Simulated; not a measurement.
# The false plateau in GW convergence: SrTiO3 (I4/mcm)

Can the band sum of G0W0 be converged at a fixed screening cutoff? A test on SrTiO3 (I4/mcm).

Main program and level: unnamed code; G0W0 on PBE, plane waves, PAW; PAW set soft_1.

## Step 1: Set-up

Symmetry: I4/mcm, No. 140, tetragonal system. Conventional cell: a = 5.511 Å, b = 5.511 Å, c = 7.796 Å, α = 90.00°, β = 90.00°, γ = 90.00°. Nearest to Sr lie 12 O at 2.73 to 2.78 Å. Nearest to Ti lie 6 O at 1.95 Å. Nearest to O lie 2 Ti at 1.95 Å and 4 Sr at 2.76 Å. Nearest to O lie 2 Ti at 1.95 Å and 4 Sr at 2.73 to 2.78 Å. Farther neighbours and most contacts between anions are not listed.

The cell and positions come from the Crystallography Open Database and are kept as given unless a step says otherwise.

## Step 2: 95 empty bands, screening to 50 eV

Now the one-shot GW correction: screening in the RPA, then the self-energy of the levels asked for. This step takes PAW set soft_1 files.

File input.yaml:

```yaml
crystal:
  lattice:
    - [-2.7555, 2.7555, 3.898]
    - [2.7555, -2.7555, 3.898]
    - [2.7555, 2.7555, -3.898]
  atoms:
    - { symbol: Sr, position: [0.75, 0.25, 0.5] }
    - { symbol: Sr, position: [0.25, 0.75, 0.5] }
    - { symbol: Ti, position: [0.0, 0.0, 0.0] }
    - { symbol: Ti, position: [0.5, 0.5, 0.0] }
    - { symbol: O, position: [0.25, 0.25, 0.0] }
    - { symbol: O, position: [0.75, 0.75, 0.0] }
    - { symbol: O, position: [0.7451, 0.2451, 0.9902] }
    - { symbol: O, position: [0.2451, 0.2549, 0.5] }
    - { symbol: O, position: [0.2549, 0.7549, 0.0098] }
    - { symbol: O, position: [0.7549, 0.7451, 0.5] }
kpoints:
  mp_grid: { grid: [4, 4, 4] }
hamiltonian:
  xc: pbe
  pseudopotentials: { kind: paw, paw: { folder: soft_1 } }
scf:
  occupations: { method: fixed }
gw:
  n_empty_bands: 95
  ecut_chi: 50
  qp_bands: [v3, c3]
  qp_kpoints: band_edges
  screening: { model: contour_deformation }
```

Launch:

```console
$ dft run input.yaml --threads 2 --pin off --max-ram 73728MiB --backend cuda --events-out ev --progress --plain --runs-dir out --devices 1 --max-vram 13GiB
```

Numbers of over 12 decimals in the logs are rounded to 6 here.

Log:

```text
GPUs: using 1 of 1 available (devices: 1).
Engine: dft, x86_64-unknown-linux-gnu
Pseudopotentials: kind: paw
Pseudopotential: Sr, paw, valence charge 10, recommended cutoff 420 eV (normal), soft_1/Sr.paw
Pseudopotential: Ti, paw, valence charge 12, recommended cutoff 420 eV (normal), soft_1/Ti.paw
Pseudopotential: O, paw, valence charge 6, recommended cutoff 420 eV (normal), soft_1/O.paw
Functional definition: PBE
  parameter kappa = 0.804
  parameter beta = 0.066725
  exchange = pbe_x(kappa = kappa, mu = beta*pi^2/3)
  correlation = pbe_c(beta = beta)
device memory: the entry about to start is reckoned to put 1.9 GiB on a device that reports 56.8 GiB free (of which the cap on the GPU budget leaves the run 13.0 GiB)
GPU FFT provider: cuFFT
GPU libraries: cuBLAS 13.8.2, cuFFT 12.4.0, cuSOLVER 12.3.4
Crystal: 10 atoms, lattice volume = 118.387 Å³
Basis set: ecut = 420 eV, 2277 PW (Γ)
Bands: 50, of which v1, the nominal top of the filled ones, is band 40 counted from 1 (39 counted from 0)
Symmetry: 16 space group operations
Space group: I4/mcm (ITA 140), of the structure as read, at distance tolerance 4.9e-5 Å
k-points: 13 of 64
Non-local potential: Sr, projectors of the file, l = 0: 3, l = 1: 2, l = 2: 2
Non-local potential: Ti, projectors of the file, l = 0: 3, l = 1: 2, l = 2: 3, l = 3: 1
Non-local potential: O, projectors of the file, l = 0: 2, l = 1: 2, l = 2: 1
PAW form: soft (Blöchl's): semilocal exchange-correlation on the pseudo side does not see the compensation charge
PAW one-centre angular grid: Sr, 110 points (default); XC on 64 Gauss nodes
PAW one-centre angular grid: Ti, 590 points (default); XC on 64 Gauss nodes
PAW one-centre angular grid: O, 110 points (default); XC on 64 Gauss nodes
Initial density: superposition of atomic densities (chi_scale 0.1, normalization cell, long waves kept (reshape's long-wave potential 0.00 eV rms))
Initial wavefunctions: pseudopotential atomic-orbital guess
GPU buffer pool allocated for 64000 grid points (all kernels)
GPU transforms: local potential and band sums: pruned to the plane-wave sphere, on 40×40×40
Functional: x = pbe(κ = 0.804, μ = 0.219515), c = pbe(β = 0.066725)
SCF iter   1: F=—  HF=-15509.246466 eV  |F-HF|=—  |Δ(HF+E_count)|=         —  Δρ=4.98e-2  dr2=2.85e0  ethr=3.10e-3  ⟨swp⟩=4.8  Hψ=2375  notcnv=0  defer=69
preconditioner: auto → Resta (q_TF=auto, 2.556 Å⁻¹)  ε∞=5.2  [insulator: Δε(μ)=2.242 eV  Ē_g=12.882 eV  n_scr=26 (ndim 8)  ℏωp=26.4 eV  f_vac=0.000  ε∞_Penn≈5.2]
SCF iter   2: F=—  HF=-15508.985245 eV  |F-HF|=—  |Δ(HF+E_count)|=   2.61e-1  Δρ=2.76e-2  dr2=7.77e-1  ethr=3.10e-3  ⟨swp⟩=2.7  Hψ=873  notcnv=0  defer=52
SCF iter   3: F=—  HF=-15508.993691 eV  |F-HF|=—  |Δ(HF+E_count)|=   8.45e-3  Δρ=1.64e-2  dr2=3.17e-1  ethr=9.71e-4  ⟨swp⟩=2.5  Hψ=1168  notcnv=0  defer=79
SCF iter   4: F=—  HF=-15508.964697 eV  |F-HF|=—  |Δ(HF+E_count)|=   2.90e-2  Δρ=5.52e-3  dr2=2.51e-2  ethr=3.96e-4  ⟨swp⟩=2.7  Hψ=1018  notcnv=0  defer=92
SCF iter   5: F=—  HF=-15508.972012 eV  |F-HF|=—  |Δ(HF+E_count)|=   7.32e-3  Δρ=1.38e-3  dr2=1.68e-3  ethr=3.14e-5  ⟨swp⟩=2.5  Hψ=1106  notcnv=0  defer=88
SCF iter   6: F=—  HF=-15508.973321 eV  |F-HF|=—  |Δ(HF+E_count)|=   1.31e-3  Δρ=2.96e-4  dr2=9.25e-5  ethr=2.10e-6  ⟨swp⟩=2.2  Hψ=1072  notcnv=0  defer=97
SCF iter   7: F=—  HF=-15508.973475 eV  |F-HF|=—  |Δ(HF+E_count)|=   1.54e-4  Δρ=1.13e-4  dr2=1.66e-5  ethr=1.16e-7  ⟨swp⟩=2.0  Hψ=1089  notcnv=0  defer=54
SCF iter   8: F=—  HF=-15508.973478 eV  |F-HF|=—  |Δ(HF+E_count)|=   2.39e-6  Δρ=7.50e-5  dr2=5.49e-6  ethr=2.08e-8  ⟨swp⟩=2.0  Hψ=991  notcnv=0  defer=51
SCF iter   9: F=—  HF=-15508.973477 eV  |F-HF|=—  |Δ(HF+E_count)|=   6.70e-7  Δρ=1.71e-5  dr2=3.19e-7  ethr=6.87e-9  ⟨swp⟩=2.0  Hψ=969  notcnv=0  defer=51
SCF iter  10: F=-15508.973477 eV  HF=-15508.973477 eV  |F-HF|=9.86e-10  |Δ(HF+E_count)|=   4.44e-8  Δρ=2.51e-6  dr2=5.85e-9  ethr=1.25e-10  ⟨swp⟩=14.2  Hψ=3135  notcnv=0
[...]
gw.qp_kpoints: band_edges: 11 of 13 stored k-points solved, in 1 pass; an edge of the gap read off the rows below is read off those points alone
    valence top: of the k-points left out ik 10 came nearest to being solved in a further pass, in band 40 (counted from 1, as in the quasiparticle table): it holds the edge there only if its correction is more favourable than any solved in that band by at least 0.522 eV; those differ by 0.084 eV
    conduction bottom: of the k-points left out ik 10 came nearest to being solved in a further pass, in band 41 (counted from 1, as in the quasiparticle table): it holds the edge there only if its correction is more favourable than any solved in that band by at least 1.021 eV; those differ by 0.068 eV
  `?` marks the rows in doubt; gw_qp.tsv's column doubts and the gw_qp event give each row's grounds
    ik  band        ε_KS         Σx   Σc(E_QP)       V_xc       Z   E_QP_lin       E_QP  E_QP is
     0    38     10.0374   -26.0717     5.0794   -21.0095  0.7323    10.0547    10.0547  root
     0    39     10.0434   -26.0828     5.0776   -21.0235  0.7323    10.0616    10.0617  root
     0    40     10.0434   -26.0828     5.0776   -21.0235  0.7323    10.0616    10.0617  root
     0    41     11.9490   -12.6561    -5.8539   -20.2897  0.7490    13.8119    13.7288  root
     0    42     11.9490   -12.6561    -5.8539   -20.2897  0.7490    13.8119    13.7288  root
     0    43     11.9497   -12.6515    -5.8586   -20.2911  0.7490    13.8140    13.7307  root
     1    38      9.4677   -26.1181     4.8708   -21.2874  0.7375     9.5077     9.5077  root
     1    39      9.4679   -26.1193     4.8708   -21.2885  0.7375     9.5078     9.5079  root
     1    40     10.0005   -25.9942     5.0753   -20.9305  0.7319    10.0121    10.0121  root
     1    41     12.0301   -12.8013    -5.9674   -20.5730  0.7459    13.9252    13.8344  root
     1    42     13.0123   -14.2140    -5.8579   -21.8726  0.7275    14.9168    14.8130  root ?
     1    43     13.0135   -14.2168    -5.8581   -21.8761  0.7274    14.9186    14.8146  root ?
     2    38      9.3325   -26.1082     4.9605   -21.1584  0.7360     9.3432     9.3432  root
     2    39      9.3328   -26.1083     4.9607   -21.1583  0.7360     9.3435     9.3435  root
     2    40      9.9577   -25.9039     5.0712   -20.8375  0.7315     9.9626     9.9626  root
     2    41     12.1155   -12.9709    -6.0897   -20.8912  0.7426    14.0455    13.9461  root
     2    42     13.8811   -14.8671    -6.4961   -23.2102  0.7037    15.8817    15.7281  root ?
     2    43     13.8818   -14.8616    -6.4973   -23.2053  0.7036    15.8817    15.7282  root ?
[...]
4    41     12.6418   -13.6665    -5.9928   -21.4778  0.7337    14.5623    14.4602  root ?
     4    42     13.6690   -14.3328    -6.4663   -22.6421  0.7113    15.6512    15.5120  root ?
     4    43     13.6752   -14.3249    -6.4015   -22.5621  0.7121    15.6468    15.5108  root ?
[...]
5    41     13.4478   -13.8374    -6.5481   -22.2337  0.7170    15.4283    15.2961  root ?
     5    42     13.4478   -13.8374    -6.5481   -22.2337  0.7170    15.4283    15.2961  root ?
     5    43     13.4988   -13.7871    -6.4175   -22.0330  0.7181    15.4526    15.3272  root ?
[...]
7    41     13.0770   -14.1980    -6.1030   -22.1356  0.7239    15.0279    14.9116  root ?
     7    42     13.0770   -14.1980    -6.1030   -22.1356  0.7239    15.0279    14.9116  root ?
     7    43     13.8846   -14.8138    -6.5611   -23.2287  0.7033    15.8951    15.7383  root ?
[...]
8    42     13.0115   -14.2129    -5.8577   -21.8713  0.7275    14.9159    14.8122  root ?
[...]
11    40      9.4068   -25.2035     5.0199   -20.1228  0.7262     9.3461     9.3462  root
    11    41     13.0769   -14.1986    -6.1023   -22.1354  0.7239    15.0277    14.9115  root ?
    11    42     13.0786   -14.2017    -6.1020   -22.1385  0.7239    15.0298    14.9135  root ?
    11    43     13.8824   -14.7770    -6.5644   -23.1941  0.7035    15.8910    15.7351  root ?
    12    38      9.3349   -26.1080     4.9607   -21.1584  0.7360     9.3460     9.3460  root
    12    39      9.3349   -26.1080     4.9607   -21.1584  0.7360     9.3460     9.3460  root
    12    40      9.9569   -25.9047     5.0718   -20.8381  0.7315     9.9621     9.9621  root
    12    41     12.1170   -12.9738    -6.0899   -20.8948  0.7425    14.0477    13.9482  root
    12    42     13.8647   -14.8392    -6.5148   -23.2043  0.7040    15.8690    15.7150  root ?
    12    43     13.8647   -14.8392    -6.5148   -23.2043  0.7040    15.8690    15.7150  root ?
[key lines of the parts left out:]
SCF converged after 10 iterations
Free energy (F): -15508.973477 eV
Fermi energy:    10.043385 eV
```

Elapsed: 15 s, on 1 × NVIDIA H100 80GB HBM3 (shared by 6 runs) with 2 threads of AMD EPYC 7R13 (Zen 3), shared host; peak memory 1.2 GiB.

The column dr2 measures how far the density is from self-consistency, as an energy; F and HF (Harris–Foulkes) agree once it is small.

This step gave:

```yaml
bands_summed: 135
rpa_eps_infinity_on_this_mesh_eigenvalues: 6.244, 6.244, 6.245
plane_waves_in_the_screening_matrix: 113
q_points_in_the_mesh: 64
g0w0_gap_on_the_mesh: 3.667 eV
k_of_the_valence_top: 0, 0, 0
k_of_the_conduction_bottom: 0, 0, 0
starting_gap_on_the_mesh: 1.906 eV
z_at_the_valence_top: 0.7323
z_at_the_conduction_bottom: 0.7490
least_direct_g0w0_gap_on_the_computed_points: 3.667 eV
```

The gap on the mesh goes from 1.91 eV to 3.67 eV, a correction of +1.76 eV. Between the two edge states, bare exchange in place of the xc potential would open the gap by 12.69 eV, and correlation takes back 10.93 eV.

## Step 3: 493 empty bands, screening to 50 eV

input.yaml, as its differences from that of step 2:

```diff
@@ -24,3 +24,3 @@
 gw:
-  n_empty_bands: 95
+  n_empty_bands: 493
   ecut_chi: 50
```

Log:

```text
GPUs: using 1 of 1 available (devices: 1).
[...]
GPU FFT provider: cuFFT
GPU libraries: cuBLAS 13.8.2, cuFFT 12.4.0, cuSOLVER 12.3.4
Crystal: 10 atoms, lattice volume = 118.387 Å³
Basis set: ecut = 420 eV, 2277 PW (Γ)
Bands: 50, of which v1, the nominal top of the filled ones, is band 40 counted from 1 (39 counted from 0)
Symmetry: 16 space group operations
[...]
k-points: 13 of 64
[...]
1    39      9.4679   -26.1193     4.6181   -21.2885  0.7379     9.2543     9.2552  root
[...]
12    40      9.9569   -25.9047     4.8285   -20.8381  0.7320     9.7177     9.7188  root
    12    41     12.1170   -12.9738    -6.4123   -20.8948  0.7437    13.6768    13.6258  root
    12    42     13.8647   -14.8392    -6.7958   -23.2043  0.7054    15.5206    15.4340  root
    12    43     13.8647   -14.8392    -6.7958   -23.2043  0.7054    15.5206    15.4340  root
[key lines of the parts left out:]
SCF converged after 10 iterations
Free energy (F): -15508.973477 eV
Fermi energy:    10.043385 eV
```

Wall time 40 s (1 × NVIDIA H100 80GB HBM3 (shared by 6 runs) with 2 threads); peak memory 1.6 GiB.

This step gave:

- bands summed: 533
- RPA ε∞ on this mesh (eigenvalues): 6.257, 6.257, 6.257
- plane waves in the screening matrix: 113
- G0W0 gap on the mesh: 3.580 eV
- k of the valence top: 0, 0, 0
- k of the conduction bottom: 0, 0, 0
- starting gap on the mesh: 1.906 eV
- least direct G0W0 gap on the computed points: 3.580 eV

Against the run with 4×4×4 mesh, 95 empty bands, screening to 50 eV, PAW set soft_1 files, the gap moves by −0.09 eV.

## Step 4: 268 empty bands, screening to 100 eV

Bands and screening cutoff are moved together, since each hides the error of the other.

input.yaml, as its differences from that of step 3:

```diff
@@ -24,4 +24,4 @@
 gw:
-  n_empty_bands: 493
-  ecut_chi: 50
+  n_empty_bands: 268
+  ecut_chi: 100
   qp_bands: [v3, c3]
```

Log:

```text
GPUs: using 1 of 1 available (devices: 1).
[...]
GPU FFT provider: cuFFT
GPU libraries: cuBLAS 13.8.2, cuFFT 12.4.0, cuSOLVER 12.3.4
Crystal: 10 atoms, lattice volume = 118.387 Å³
Basis set: ecut = 420 eV, 2277 PW (Γ)
Bands: 50, of which v1, the nominal top of the filled ones, is band 40 counted from 1 (39 counted from 0)
Symmetry: 16 space group operations
[...]
k-points: 13 of 64
[...]
1    39      9.4679   -26.1193     4.6185   -21.2885  0.7304     9.2547     9.2555  root
[...]
12    40      9.9569   -25.9047     4.8459   -20.8381  0.7227     9.7352     9.7362  root
    12    41     12.1170   -12.9738    -6.5329   -20.8948  0.7363    13.5484    13.5052  root
    12    42     13.8647   -14.8392    -6.9334   -23.2043  0.6958    15.3666    15.2965  root
    12    43     13.8647   -14.8392    -6.9334   -23.2043  0.6958    15.3666    15.2965  root
[key lines of the parts left out:]
SCF converged after 10 iterations
Free energy (F): -15508.973477 eV
Fermi energy:    10.043385 eV
```

It took 23 s on 1 × NVIDIA H100 80GB HBM3 (shared by 6 runs) with 2 threads; peak memory 1.4 GiB; 22 s of CPU time.

The G0W0 gap on the mesh is 3.453 eV.

## Step 5: 1396 empty bands, screening to 100 eV

input.yaml, as its differences from that of step 4:

```diff
@@ -24,3 +24,3 @@
 gw:
-  n_empty_bands: 268
+  n_empty_bands: 1396
   ecut_chi: 100
```

Log:

```text
GPUs: using 1 of 1 available (devices: 1).
[...]
GPU FFT provider: cuFFT
GPU libraries: cuBLAS 13.8.2, cuFFT 12.4.0, cuSOLVER 12.3.4
Crystal: 10 atoms, lattice volume = 118.387 Å³
Basis set: ecut = 420 eV, 2277 PW (Γ)
Bands: 50, of which v1, the nominal top of the filled ones, is band 40 counted from 1 (39 counted from 0)
Symmetry: 16 space group operations
[...]
k-points: 13 of 64
[...]
1    39      9.4679   -26.1193     4.4425   -21.2885  0.7302     9.0766     9.0795  root
[...]
12    40      9.9569   -25.9047     4.6772   -20.8381  0.7225     9.5645     9.5676  root
    12    41     12.1170   -12.9738    -6.7529   -20.8948  0.7362    13.3135    13.2852  root
    12    42     13.8647   -14.8392    -7.1471   -23.2043  0.6957    15.1299    15.0827  root
    12    43     13.8647   -14.8392    -7.1471   -23.2043  0.6957    15.1299    15.0827  root
[key lines of the parts left out:]
SCF converged after 10 iterations
Free energy (F): -15508.973477 eV
Fermi energy:    10.043385 eV
```

It took 2.1 min on 1 × NVIDIA H100 80GB HBM3 (shared by 6 runs) with 2 threads; peak memory 3.2 GiB; 3.3 min of CPU time.

The G0W0 gap on the mesh is 3.406 eV.

## Step 6: 95 empty bands, screening to 150 eV

input.yaml, as its differences from that of step 5:

```diff
@@ -24,4 +24,4 @@
 gw:
-  n_empty_bands: 1396
-  ecut_chi: 100
+  n_empty_bands: 95
+  ecut_chi: 150
   qp_bands: [v3, c3]
```

Log:

```text
GPUs: using 1 of 1 available (devices: 1).
[...]
GPU FFT provider: cuFFT
GPU libraries: cuBLAS 13.8.2, cuFFT 12.4.0, cuSOLVER 12.3.4
Crystal: 10 atoms, lattice volume = 118.387 Å³
Basis set: ecut = 420 eV, 2277 PW (Γ)
Bands: 50, of which v1, the nominal top of the filled ones, is band 40 counted from 1 (39 counted from 0)
Symmetry: 16 space group operations
[...]
k-points: 13 of 64
[...]
12    39      9.3349   -26.1080     5.0717   -21.1584  0.7259     9.4567     9.4570  root
    12    40      9.9569   -25.9047     5.2128   -20.8381  0.7186    10.1027    10.1031  root
    12    41     12.1170   -12.9738    -6.1115   -20.8948  0.7332    14.0239    13.9266  root
    12    42     13.8647   -14.8392    -6.5703   -23.2043  0.6909    15.8006    15.6596  root ?
    12    43     13.8647   -14.8392    -6.5703   -23.2043  0.6909    15.8006    15.6596  root ?
[key lines of the parts left out:]
SCF converged after 10 iterations
Free energy (F): -15508.973477 eV
Fermi energy:    10.043385 eV
```

Run time: 20 s. Hardware: 1 × NVIDIA H100 80GB HBM3 (shared by 6 runs) with 2 threads; peak memory 1.6 GiB.

The G0W0 gap on the mesh is 3.514 eV.

(Part 1 of 2 ends here.)

[Paths, hosts, dates, memory and timing lines, banners, echoed tables and standing remarks are left out of the program output.]

[Logs are printed without paths, hosts, clocks, repeated set-up lines and the standing remarks that a program may print on its own settings, such as how far it seeks lower states.]

[Runs of the session that timed out or met a known fault of the program may be left out.]

[Cells called generated may have been cut or substituted from an entry of the Crystallography Open Database or the Materials Project.]

[Hosts, paths, dates, database ids (printed as entryN), source tags and the programs' standing remarks are cut or masked in the printed files.]
